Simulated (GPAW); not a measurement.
Bi2SO2 (Pnnm), treated twice.

Symmetry: Pnnm, No. 58, orthorhombic system. Conventional cell: a = 3.877 Å, b = 11.964 Å, c = 3.843 Å, α = 90.00°, β = 90.00°, γ = 90.00°. Nearest to Bi lie 4 O at 2.24 to 2.38 Å and 2 S at 3.05 Å. Nearest to S lie 4 Bi at 3.05 Å. Nearest to O lie 4 Bi at 2.24 to 2.38 Å. Farther neighbours and most contacts between anions are not listed.

```
Bi S O
1.0
     3.87730    0.00000    0.00000
     0.00000   11.96369    0.00000
     0.00000    0.00000    3.84260
Bi S O
4 2 4
Direct
  0.41934 0.85612 0.50000
  0.58066 0.14388 0.50000
  0.91934 0.64388 0.00000
  0.08066 0.35612 0.00000
  0.00000 0.00000 0.00000
  0.50000 0.50000 0.50000
  0.44100 0.74911 0.00000
  0.55900 0.25089 0.00000
  0.94100 0.75089 0.50000
  0.05900 0.24911 0.50000
```

The cell and positions are those that the Materials Project relaxed with its own functionals (PBE, PBE+U or r2SCAN), kept fixed. Spin-orbit coupling is left out unless a run names it.

The first (GPAW, G0W0 on LDA, PAW, 4×1×4 mesh, 278 bands, screening to 78 eV, Godby-Needs plasmon pole) moved the gap on the mesh from 0.74 eV to 1.12 eV.

What gap does the second give (GPAW, G0W0 on LDA, extrapolated in the cutoff, PAW, 4×1×4 mesh, screening to 130 eV, Godby-Needs plasmon pole)?

1.40 eV, that is +0.27 eV from the first. 

These stock PAW sets were not made for GW.

In the G0W0, extrapolated in the cutoff run levels were corrected at 2 k points alone, so a gap called «on the mesh» is the least over those, and an edge elsewhere would be missed.

Wall times in the study that this comes from, which may hold more runs than are used here (GPAW, LDA, Bi2SO2, 10 atoms, cutoff 600 eV), all on 4 MPI ranks of AMD EPYC 9R14 (Zen 4), shared host:

| run | k-mesh | bands | screening cutoff | frequencies | wall time |
| --- | --- | --- | --- | --- | --- |
| SCF | 6×2×6 | – | – | – | 1.7 min |
| states at fixed density | 4×1×4 | 609 | – | – | 5.2 min |
| G0W0 | 4×1×4 | 278 | 78 eV | plasmon pole | 2.6 min |
| G0W0 | 4×1×4 | – | 130 eV | plasmon pole | 15 min |

Each time is that of one step. Some steps read the files of earlier runs, which need not all be listed here.

[Paths, hosts, dates, memory and timing lines, banners, echoed tables and standing remarks are left out of the program output.]

[Logs are printed without paths, hosts, clocks, repeated set-up lines and the standing remarks that a program may print on its own settings, such as how far it seeks lower states.]

[Runs of the session that timed out or met a known fault of the program may be left out.]

[Hosts, paths, dates, database ids (printed as entryN), source tags and the programs' standing remarks are cut or masked in the printed files.]
